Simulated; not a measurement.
# Angle-resolved view of monolayer H-MoSe2

Wanted: the bands by layer, the work function or ionisation potential, and valence spectra of monolayer H-MoSe2.

From the literature, measured:
- Band energy, valence band maximum at K minus that at Gamma: 0.44 eV (micro-ARPES; exfoliated monolayer, graphene cap, graphite support; 110 K; Monolayer on graphite with graphene cap; analyzer energy resolution about 50 meV). “Determination of band offsets, hybridization, and exciton binding in 2D semiconductor heterostructures”, 2017, pmc:5298850.
- Spin–orbit splitting, valence band splitting at K: 180 meV (ARPES (earlier work); monolayer MoSe2; rounded literature value quoted for comparison). Quoted in “Electronic Structure, Surface Doping, and Optical Response in Epitaxial WSe2 Thin Films”, 2016, arxiv:1603.06308.
- Band energy, top valence band (band 1) at Gamma, depth below VBM at K: 0.39 eV (ARPES, 70 eV photons; ~0.8 ML film on bilayer graphene/SiC; ARPES from earlier work by some of the same group; 40 K; ARPES value from a different measurement than the STS data; monolayer on substrate). Quoted in “Observation of giant bandgap renormalization and excitonic effects in a monolayer transition metal dichalcogenide semiconductor”, 2014, arxiv:1404.2331.

Program: an electronic-structure code. Level of theory: DFT, PBEsol, plane-wave PAW, default files, scalar-relativistic, in the first sound run; inputs show where later runs differ. Results are calculated unless marked as measured.

### 1. Starting point

The cell holds 3 atoms: 2 Se and 1 Mo. Cell: a = 3.292 Å, b = 3.292 Å, c = 18.226 Å, α = 90.0°, β = 90.0°, γ = 120.0°. It derives from MoSe2. How the cell was made: sheets cut from a layered crystal; 1 sheet. Regions: L1, 1 atom (1 Se); L2, 1 atom (1 Mo); L3, 1 atom (1 Se). Vacuum lies along c.

### 2. Relaxing the atoms

The cut or typed positions aren't at rest, and spectra shift with geometry, so the relaxation comes first. A dispersion term is on.

Contents of input.yaml:

```yaml
crystal:
  lattice:
    - [3.292001893, 0.0, 0.0]
    - [-1.646000946, 2.850957268, 0.0]
    - [0.0, 0.0, 18.2255359994]
  atoms:
    - { symbol: Se, position: [0.0, 0.0, 0.588489469] }
    - { symbol: Mo, position: [0.333333333, 0.666666667, 0.499822666] }
    - { symbol: Se, position: [0.0, 0.0, 0.411510531] }
kpoints:
  mp_grid: { grid: [6, 6, 1] }
scf:
  occupations: { method: fermi_dirac, width: 0.02 }
  n_extra_bands: 8
hamiltonian:
  xc: pbesol
  pseudopotentials: { kind: paw }
  dispersion: d3bj
output:
  forces: true
  write_potential: true
  volumetric_format: []
relax:
  f_tol: 0.03
  max_steps: 45
```

The run is started by

```sh
$ dft run input.yaml --threads 4 --pin off --max-ram 10240MiB --backend cpu --events-out ev --progress --plain --runs-dir out
```

Numbers of over 12 decimals in the logs are rounded to 6 here.

Log:

```text
scf.n_extra_bands = 8 over 23 filled bands (N_el = 46.0): the run solves 31 bands
Engine: dft, aarch64-unknown-linux-gnu
Pseudopotentials: kind: paw
Pseudopotential: Se, paw, valence charge 16, recommended cutoff 420 eV (normal), Se.paw
Pseudopotential: Mo, paw, valence charge 14, recommended cutoff 420 eV (normal), Mo.paw
Functional definition: PBEsol
  exchange = pbesol_x
  correlation = pbesol_c
Crystal: 3 atoms, lattice volume = 171.053 Å³
Basis set: ecut = 420 eV, 3397 PW (Γ), exchange–correlation on 48×48×250 points (8 copies of the dense FFT grid, shifted against one another)
Bands: 31, of which v1, the nominal top of the filled ones, is band 23 counted from 1 (22 counted from 0)
Symmetry: 6 space group operations
Space group: P3m1 (ITA 156), of the structure as read, at distance tolerance 5.6e-5 Å
k-points: 7 of 36 (time reversal used)
Non-local potential: Se, projectors of the file, l = 0: 2, l = 1: 2, l = 2: 3, l = 3: 1
Non-local potential: Mo, projectors of the file, l = 0: 3, l = 1: 2, l = 2: 2, l = 3: 1
PAW form: soft (Blöchl's): semilocal exchange-correlation on the pseudo side does not see the compensation charge
PAW frozen core: Se, regenerated for the run's functional, and the local potential with it (the file was generated under x = pbe(κ = 0.804, μ = 0.219515), c = pbe(β = 0.066725))
PAW frozen core: Mo, regenerated for the run's functional, and the local potential with it (the file was generated under x = pbe(κ = 0.804, μ = 0.219515), c = pbe(β = 0.066725))
PAW one-centre angular grid: Se, 590 points (default); XC on 64 Gauss nodes
PAW one-centre angular grid: Mo, 590 points (default); XC on 64 Gauss nodes
Initial density: superposition of atomic densities (neutral atoms: chi_scale 0, normalization atom), corrected by the library's trained network
Initial wavefunctions: pseudopotential atomic-orbital guess
Functional: x = pbesol(κ = 0.804, μ = 0.123457), c = pbesol(β = 0.046)
SCF iter   1: F=—  HF=-15748.803768 eV  |F-HF|=—  |Δ(HF+E_count)|=         —  Δρ=3.26e-3  dr2=7.09e-3  ethr=1.77e-3  ⟨swp⟩=9.1  Hψ=1084  notcnv=0
preconditioner: auto → none  [insulator: Δε(μ)=1.448 eV  Ē_g=10.135 eV  σ=0.020 eV  W_gap=1.00  n_scr=12 (ndim 8)  ℏωp=12.0 eV  f_vac=0.639  D(μ)=0.00/eV (n_scr^D=0)  ε∞_Penn≈2.4]
SCF iter   2: F=—  HF=-15748.805863 eV  |F-HF|=—  |Δ(HF+E_count)|=   2.09e-3  Δρ=1.75e-3  dr2=3.65e-3  ethr=1.54e-5  ⟨swp⟩=4.0  Hψ=568  notcnv=0  defer=25
SCF iter   3: F=—  HF=-15748.809849 eV  |F-HF|=—  |Δ(HF+E_count)|=   3.99e-3  Δρ=2.05e-3  dr2=2.20e-2  ethr=7.93e-6  ⟨swp⟩=2.0  Hψ=303  notcnv=0  defer=25  recentre
SCF iter   4: F=—  HF=-15748.807243 eV  |F-HF|=—  |Δ(HF+E_count)|=   2.61e-3  Δρ=4.78e-4  dr2=1.70e-4  ethr=7.93e-6  ⟨swp⟩=2.0  Hψ=273  notcnv=0  defer=25
SCF iter   5: F=—  HF=-15748.807490 eV  |F-HF|=—  |Δ(HF+E_count)|=   2.48e-4  Δρ=2.53e-4  dr2=1.03e-3  ethr=3.70e-7  ⟨swp⟩=3.4  Hψ=435  notcnv=0  defer=25
SCF iter   6: F=—  HF=-15748.807383 eV  |F-HF|=—  |Δ(HF+E_count)|=   1.07e-4  Δρ=4.00e-5  dr2=4.39e-6  ethr=3.70e-7  ⟨swp⟩=2.0  Hψ=246  notcnv=0  defer=25
SCF iter   7: F=-15748.807383 eV  HF=-15748.807383 eV  |F-HF|=6.92e-8  |Δ(HF+E_count)|=   5.71e-9  Δρ=1.35e-5  dr2=1.91e-7  ethr=9.55e-9  ⟨swp⟩=12.0  Hψ=1803  notcnv=0
SCF 1 converged in 7 iterations: F = -15748.807383 eV  dr2 = 1.91e-7
  greatest PAW one-centre occupation: 1.000 electrons in one spin orbital (limit 2), on the Se atom at site 2 (counted from 0), in its partial waves of l = 2
relax step   1: F+E_penalty+E_count = -15748.80738300 eV  Δ(F+E_penalty+E_count) = +0.000e0 eV  max|allowed force component| = 7.366e-1 eV/Å  Δτ_max = 0.0000 Å  (7 SCF iters, dr2 threshold 2.25e-5 eV, accepted)
Initial density: handed on by an earlier stage of this run
Initial wavefunctions: those handed on with the density
iter 1 solved again at ethr=9.40e-5 eV; its pass at ethr=3.10e-3 eV (dr2=4.33e-2 eV) is discarded
SCF iter   1: F=—  HF=-15748.814836 eV  |F-HF|=—  |Δ(HF+E_count)|=         —  Δρ=3.76e-3  dr2=3.81e-2  ethr=9.40e-5  ⟨swp⟩=2.0  Hψ=834  notcnv=0  defer=25
preconditioner: auto → none  [insulator: Δε(μ)=1.528 eV  Ē_g=9.895 eV  σ=0.020 eV  W_gap=1.00  n_scr=12 (ndim 8)  ℏωp=12.0 eV  f_vac=0.630  D(μ)=0.00/eV (n_scr^D=0)  ε∞_Penn≈2.5]
SCF iter   2: F=—  HF=-15748.834681 eV  |F-HF|=—  |Δ(HF+E_count)|=   1.98e-2  Δρ=6.23e-3  dr2=2.19e-1  ethr=8.28e-5  ⟨swp⟩=3.0  Hψ=335  notcnv=0  defer=25  recentre
SCF iter   3: F=—  HF=-15748.810023 eV  |F-HF|=—  |Δ(HF+E_count)|=   2.47e-2  Δρ=2.14e-3  dr2=1.14e-2  ethr=8.28e-5  ⟨swp⟩=3.0  Hψ=337  notcnv=0  defer=25
SCF iter   4: F=—  HF=-15748.808284 eV  |F-HF|=—  |Δ(HF+E_count)|=   1.74e-3  Δρ=4.70e-4  dr2=3.68e-4  ethr=2.49e-5  ⟨swp⟩=2.0  Hψ=290  notcnv=0  defer=25
SCF iter   5: F=—  HF=-15748.808436 eV  |F-HF|=—  |Δ(HF+E_count)|=   1.52e-4  Δρ=3.70e-4  dr2=1.61e-3  ethr=7.99e-7  ⟨swp⟩=2.6  Hψ=299  notcnv=0  defer=25
SCF iter   6: F=—  HF=-15748.808287 eV  |F-HF|=—  |Δ(HF+E_count)|=   1.49e-4  Δρ=9.85e-5  dr2=1.14e-5  ethr=7.99e-7  ⟨swp⟩=2.0  Hψ=249  notcnv=0  defer=25
SCF iter   7: F=-15748.808288 eV  HF=-15748.808288 eV  |F-HF|=2.56e-7  |Δ(HF+E_count)|=   1.39e-6  Δρ=1.64e-5  dr2=4.66e-7  ethr=2.48e-8  ⟨swp⟩=12.0  Hψ=1853  notcnv=0
SCF 2 converged in 7 iterations: F = -15748.808288 eV  dr2 = 4.66e-7
  greatest PAW one-centre occupation: 1.000 electrons in one spin orbital (limit 2), on the Se atom at site 0 (counted from 0), in its partial waves of l = 2
relax step   2: F+E_penalty+E_count = -15748.80828822 eV  Δ(F+E_penalty+E_count) = -9.052e-4 eV  max|allowed force component| = 6.541e-1 eV/Å  Δτ_max = 0.0786 Å  (7 SCF iters, dr2 threshold 3.39e-5 eV, accepted)
SCF iter   1: F=—  HF=-15748.835268 eV  |F-HF|=—  |Δ(HF+E_count)|=         —  Δρ=1.93e-3  dr2=9.61e-3  ethr=2.31e-4  ⟨swp⟩=4.1  Hψ=507  notcnv=0  defer=25
preconditioner: auto → none  [insulator: Δε(μ)=1.480 eV  Ē_g=10.012 eV  σ=0.020 eV  W_gap=1.00  n_scr=12 (ndim 8)  ℏωp=12.0 eV  f_vac=0.637  D(μ)=0.00/eV (n_scr^D=0)  ε∞_Penn≈2.4]
SCF iter   2: F=—  HF=-15748.838915 eV  |F-HF|=—  |Δ(HF+E_count)|=   3.65e-3  Δρ=2.86e-3  dr2=4.45e-2  ethr=2.09e-5  ⟨swp⟩=2.6  Hψ=390  notcnv=0  defer=25
SCF iter   3: F=—  HF=-15748.833600 eV  |F-HF|=—  |Δ(HF+E_count)|=   5.32e-3  Δρ=7.97e-4  dr2=3.11e-3  ethr=2.09e-5  ⟨swp⟩=2.6  Hψ=278  notcnv=0  defer=25
SCF iter   4: F=—  HF=-15748.833244 eV  |F-HF|=—  |Δ(HF+E_count)|=   3.55e-4  Δρ=2.34e-4  dr2=1.42e-4  ethr=6.77e-6  ⟨swp⟩=2.0  Hψ=242  notcnv=0  defer=25
SCF iter   5: F=—  HF=-15748.833314 eV  |F-HF|=—  |Δ(HF+E_count)|=   6.93e-5  Δρ=2.14e-4  dr2=7.53e-4  ethr=3.08e-7  ⟨swp⟩=2.6  Hψ=272  notcnv=0  defer=25
SCF iter   6: F=-15748.833234 eV  HF=-15748.833234 eV  |F-HF|=9.02e-8  |Δ(HF+E_count)|=   7.94e-5  Δρ=4.80e-5  dr2=2.05e-6  ethr=5.81e-8  ⟨swp⟩=11.3  Hψ=1734  notcnv=0
SCF 3 converged in 6 iterations: F = -15748.833234 eV  dr2 = 2.05e-6
relax step   3: F+E_penalty+E_count = -15748.83323436 eV  Δ(F+E_penalty+E_count) = -2.495e-2 eV  max|allowed force component| = 3.679e-2 eV/Å  Δτ_max = 0.0414 Å  (6 SCF iters, dr2 threshold 2.67e-5 eV, accepted)
SCF iter   1: F=—  HF=-15748.833416 eV  |F-HF|=—  |Δ(HF+E_count)|=         —  Δρ=9.07e-5  dr2=1.96e-5  ethr=4.27e-7  ⟨swp⟩=2.3  Hψ=412  notcnv=0  defer=25
preconditioner: auto → none  [insulator: Δε(μ)=1.500 eV  Ē_g=10.018 eV  σ=0.020 eV  W_gap=1.00  n_scr=12 (ndim 8)  ℏωp=12.0 eV  f_vac=0.636  D(μ)=0.00/eV (n_scr^D=0)  ε∞_Penn≈2.4]
SCF iter   2: F=—  HF=-15748.833302 eV  |F-HF|=—  |Δ(HF+E_count)|=   1.14e-4  Δρ=1.18e-4  dr2=7.39e-5  ethr=4.27e-8  ⟨swp⟩=2.0  Hψ=352  notcnv=0  defer=25
SCF iter   3: F=—  HF=-15748.833294 eV  |F-HF|=—  |Δ(HF+E_count)|=   7.86e-6  Δρ=4.58e-5  dr2=1.29e-5  ethr=4.27e-8  ⟨swp⟩=2.0  Hψ=242  notcnv=0  defer=25
SCF iter   4: F=—  HF=-15748.833292 eV  |F-HF|=—  |Δ(HF+E_count)|=   1.62e-6  Δρ=1.32e-5  dr2=7.35e-7  ethr=2.81e-8  ⟨swp⟩=1.9  Hψ=205  notcnv=0  defer=25
SCF iter   5: F=—  HF=-15748.833292 eV  |F-HF|=—  |Δ(HF+E_count)|=   9.76e-9  Δρ=7.93e-6  dr2=1.07e-6  ethr=1.60e-9  ⟨swp⟩=2.1  Hψ=247  notcnv=0  defer=25
SCF iter   6: F=-15748.833292 eV  HF=-15748.833292 eV  |F-HF|=6.29e-9  |Δ(HF+E_count)|=   1.15e-7  Δρ=1.46e-6  dr2=7.27e-9  ethr=2.17e-10  ⟨swp⟩=9.1  Hψ=1363  notcnv=0
SCF 4 converged in 6 iterations: F = -15748.833292 eV  dr2 = 7.27e-9
relax step   4: F+E_penalty+E_count = -15748.83329214 eV  Δ(F+E_penalty+E_count) = -5.778e-5 eV  max|allowed force component| = 1.751e-3 eV/Å  Δτ_max = 0.0019 Å  (6 SCF iters, accepted)
NSCF: frozen V_eff on 7 k-points
the band table was solved once a step of the walk had ended and its energy, with any forces and stress, was formed, with the checks that follow a solve (1340 applications of the Hamiltonian). They found nothing against the state; the energy, forces and stress were not computed again (output.eigenvalues in the input reference)
SCF converged after 6 iterations
Free energy (F): -15748.833292 eV
Harris-Foulkes:  -15748.833292 eV  (|F-HF|=6.29e-9)
Internal energy: -15748.833292 eV  (E = F + TS)
E sigma→0 (E₀):  -15748.833292 eV
Fermi energy:    1.480898 eV
--- Per-component energies (eV) ---
  E_band       = -1333.260456
  E_kinetic    = 679.725881
  E_local      = -37724.992938  (includes V_loc(G=0)·N_el)
  E_nonlocal   = -1039.929513
  E_hartree    = 18443.825778
  E_xc         = -389.891200
  E_vxc        = -425.698430  (∫ρ·V_xc dr)
  E_paw        = -6879.805171  (= ΣΔE_a)
  E_vpaw       = 289.984079  (= ΣTr[D̂ρ^β])
  E_aug_tail   = -0.001148  (compensation charges beyond the density's cutoff)
  E_ewald      = 11160.853573
  E_disp       = -0.844754  (pairwise vdW)
  E_core_change = 2.226200  (= ΣΔE_core)
  E_smearing   = -0.000000  (= −TS)
  E_closure    = 0.000000  (closes the sum)
  Σ components = -15748.833292   (vs F -15748.833292, Δ=0.00e0)
--- Forces (eV/Å), atoms counted from 1 ---
  atom   1  Se    -0.00000000    -0.00000000    -0.00148376
  atom   2  Mo     0.00000000     0.00000000     0.00175776
  atom   3  Se    -0.00000000    -0.00000000    -0.00025395
  max |Σ_I F_I| component: 2.01e-5 eV/Å
--- Band table (eV; the first three rows and the last of 7) ---
  k-point 0: bands = [... 19 lower, -1.0936, -0.4429, -0.4429, 0.4867, 3.6721, 3.6721, 3.9522, 3.9522, ... 4 higher]
  k-point 1: bands = [... 19 lower, -1.0928, -0.9797, -0.2566, 0.2880, 2.8817, 3.1175, 3.4453, 4.1634, ... 4 higher]
  k-point 2: bands = [... 19 lower, -1.7696, -0.8981, -0.3020, -0.2824, 2.7358, 2.8019, 3.8131, 4.7410, ... 4 higher]
  k-point 6: bands = [... 19 lower, -2.6930, -2.2321, -1.3649, 0.7315, 2.2303, 3.3774, 3.9240, 5.2572, ... 4 higher]
--- Relaxed structure (4 steps of the walk, 4 accepted, 0 SCFs on fresh bases) ---
  F+E_penalty+E_count = -15748.83329214 eV   max|allowed force component| = 1.751e-3 eV/Å
  atoms:
    - { symbol: Se, position: [-2.383809326343138e-17, -1.2335811399084736e-17, 0.590524] }
    - { symbol: Mo, position: [0.333333, 0.666667, 0.499939] }
    - { symbol: Se, position: [-2.5552660358137587e-17, -1.2335811399084736e-17, 0.409360] }
```

Wall time 2.8 s (4 threads of Arm Neoverse V2, shared host); peak memory 0.46 GiB; 9.9 s of CPU time.

Step by step:

```tsv
step	energy less that of the first step (eV)	largest force component (eV/Å)
1	0.0000	0.7366
2	-0.0009	0.6541
3	-0.0259	0.0368
4	-0.0259	0.0018
```

Forces are held to the 6 operations that the run works with; a distortion that breaks them can't arise in this run.

The atoms that moved most (Å):

```tsv
atom	dx	dy	dz	length
Se3	0.000	0.000	-0.039	0.039
Se1	0.000	0.000	0.037	0.037
```

The relaxed structure:

```xyz
3
Lattice="3.2920 0.0000 0.0000 -1.6460 2.8510 0.0000 0.0000 0.0000 18.2255" Properties=species:S:1:pos:R:3
Se    0.0000    0.0000   10.7626
Mo    0.0000    1.9006    9.1116
Se    0.0000    0.0000    7.4608
```

A gap read on the k-mesh alone can miss the band edges.

This step gave:

- free energy: -15748.8333 eV
- Fermi energy: 1.481 eV
- symmetry operations: 6
- gap on the k-mesh: 1.499 eV
- ionisation potential, upper face: 5.395 eV
- upper vacuum level less the lowest empty level (Kohn–Sham affinity): 3.896 eV
- ionisation potential, lower face: 5.395 eV

The relaxation ends 8.6 meV an atom lower, with a largest force component of 0.0018 eV/Å.

### 3. Bands by layer

The main run: bands along the zone's path, the projected DOS and the planar potential.

Contents of input.yaml:

```yaml
crystal:
  lattice:
    - [3.2920018926, -3.0e-10, 0.0]
    - [-1.6460009461, 2.8509572685, 0.0]
    - [0.0, 0.0, 18.2255359994]
  atoms:
    - { symbol: Se, position: [0.0, 0.0, 0.5905236134] }
    - { symbol: Mo, position: [0.3333333333, 0.6666666667, 0.4999386047] }
    - { symbol: Se, position: [0.0, 0.0, 0.4093604479] }
kpoints:
  mp_grid: { grid: [12, 12, 1] }
scf:
  occupations: { method: fermi_dirac, width: 0.02 }
  n_extra_bands: 8
hamiltonian:
  xc: pbesol
  pseudopotentials: { kind: paw }
output:
  forces: true
  write_potential: true
  volumetric_format: []
  efg: { contact_densities: true }
  dos:
    projected: true
    de: 0.05
    e_range: [-30, 12]
    method: { smearing: { sigma: 0.12, scheme: gaussian } }
  eigenstates:
    kpoints:
      - [0.33333333, 0.33333333, 0.0]
      - [0.31666667, 0.31666667, 0.0]
      - [0.3, 0.3, 0.0]
      - [0.28333333, 0.28333333, 0.0]
      - [0.26666667, 0.26666667, 0.0]
      - [0.25, 0.25, 0.0]
      # [... 40 more points ...]
      - [0.36666667, 0.26666667, 0.0]
      - [0.35, 0.3, 0.0]
    e_range: [-8.0, 6.0]
    unfold:
      supercell_matrix: [[1, 0, 0], [0, 1, 0], [0, 0, 1]]
      layers:
        axis: 3
        edges: [0.189888, 0.432005, 0.467021, 0.532863, 0.567967, 0.809996]
```

Log:

```text
Warning: the atoms were moved onto the symmetric positions of the space group found under crystal.symmetry.tolerance 1.0e-5 (fractional; no operation is sought that the atoms, as they stand in a round, miss by more than twice it, and no atom is moved by as much as it), and the run uses the moved positions. Before a round's move an operation carried an atom to 8.33e-5 Å from where it should land, the largest such dist [...]
[...]
Mo: output.efg is read without spin–orbit coupling, which moves field gradients at and beside such atoms by some per cent and up to a factor of two; PAW files take it under magnetization.noncollinear and magnetization.spin_orbit
[...]
Crystal: 3 atoms, lattice volume = 171.053 Å³
Basis set: ecut = 420 eV, 3397 PW (Γ), exchange–correlation on 48×48×250 points (8 copies of the dense FFT grid, shifted against one another)
Bands: 31, of which v1, the nominal top of the filled ones, is band 23 counted from 1 (22 counted from 0)
Symmetry: 12 space group operations
[...]
k-points: 19 of 144 (time reversal used)
[...]
SCF iter   1: F=—  HF=-15747.986384 eV  |F-HF|=—  |Δ(HF+E_count)|=         —  Δρ=3.29e-3  dr2=6.99e-3  ethr=1.77e-3  ⟨swp⟩=9.3  Hψ=2976  notcnv=0  defer=2
[...]
SCF iter   7: F=-15747.989930 eV  HF=-15747.989930 eV  |F-HF|=2.75e-8  |Δ(HF+E_count)|=   6.11e-8  Δρ=3.55e-6  dr2=9.87e-9  ethr=2.17e-10  ⟨swp⟩=17.8  Hψ=4683  notcnv=0
SCF 1 converged in 7 iterations: F = -15747.989930 eV  dr2 = 9.87e-9
[...]
NSCF: frozen V_eff on 48 k-points
WARN: The output density's exchange-correlation potential varies sharply where the density is thin. Do not read a vacuum level from v_tot or v_xc, or from such a field of the output density. On a cell that repeats whose density bears no net charge and no dipole along the vacuum's axis use v_es (v_loc + v_h of the components); under efield.dipole_correction with no amplitude use v_es + v_field, which holds any externa [...]
SCF converged after 7 iterations
Free energy (F): -15747.989930 eV
[...]
Internal energy: -15747.989930 eV  (E = F + TS)
E sigma→0 (E₀):  -15747.989930 eV
Fermi energy:    1.480253 eV
[...]
--- Forces (eV/Å), atoms counted from 1 ---
  atom   1  Se    -0.00000000     0.00000000     0.05743876
  atom   2  Mo     0.00000000     0.00000000     0.00000000
  atom   3  Se    -0.00000000     0.00000000    -0.05743876
  max |Σ_I F_I| component: 2.31e-17 eV/Å
--- PAW observables at the nuclei: V_zz in 10²¹ V/m², potentials from the cell's mean, atoms counted from 1 ---
  atom   1  Se V_zz =   -11.387867   η = 0.0000   by run symmetry: allowed
            electrostatic potential = -4702.096545 V   contact ρ = 262403.056240 e/Å³
  atom   2  Mo V_zz =    -7.097088   η = 0.0000   by run symmetry: allowed
            electrostatic potential = -6340.743452 V   contact ρ = 594299.799218 e/Å³
  atom   3  Se V_zz =   -11.387867   η = 0.0000   by run symmetry: allowed
            electrostatic potential = -4702.096545 V   contact ρ = 262403.056240 e/Å³
--- Band table (eV; the first three rows and the last of 19) ---
  k-point 0: bands = [... 19 lower, -1.0941, -0.4431, -0.4431, 0.4867, 3.6716, 3.6716, 3.9512, 3.9512, ... 4 higher]
  k-point 1: bands = [... 19 lower, -1.3691, -0.6022, -0.2629, 0.4558, 3.3905, 3.5146, 3.8002, 3.8229, ... 4 higher]
  k-point 2: bands = [... 19 lower, -1.0939, -0.9799, -0.2571, 0.2878, 2.8807, 3.1172, 3.4442, 4.1630, ... 4 higher]
  k-point 18: bands = [... 19 lower, -2.6939, -2.2325, -1.3655, 0.7300, 2.2304, 3.3770, 3.9225, 5.2571, ... 4 higher]
```

Elapsed: 7.1 s, on 4 threads; peak memory 0.56 GiB.

In the SCF lines HF is the Harris–Foulkes energy and dr2 the Hartree energy of the density residual, in eV; the loop may stop once dr2 is under the threshold and the program's other checks hold. Hψ counts applications of the Hamiltonian.

This step gave:

```
free energy                                    : -15747.9899 eV
Fermi energy                                   : 1.480 eV
symmetry operations                            : 12
gap on the k-mesh                              : 1.500 eV
zero of energy                                 : valence-band maximum
share of occupied states in no projected shell : 0.0095 of the occupied states in the window
ionisation potential, upper face               : 5.396 eV
ionisation potential, lower face               : 5.396 eV
```

[end of part 1 of 3]

[Logs are printed without paths, hosts, clocks, repeated set-up lines and the standing remarks that a program may print on its own settings, such as how far it seeks lower states.]

[Hosts, paths, dates, database ids (printed as entryN), source tags and the programs' standing remarks are cut or masked in the printed files.]

[Maps of the electrostatic potential energy from the program leave out the sawtooth potential of an applied field or a dipole correction, so their vacuum need not be flat; work functions include it.]
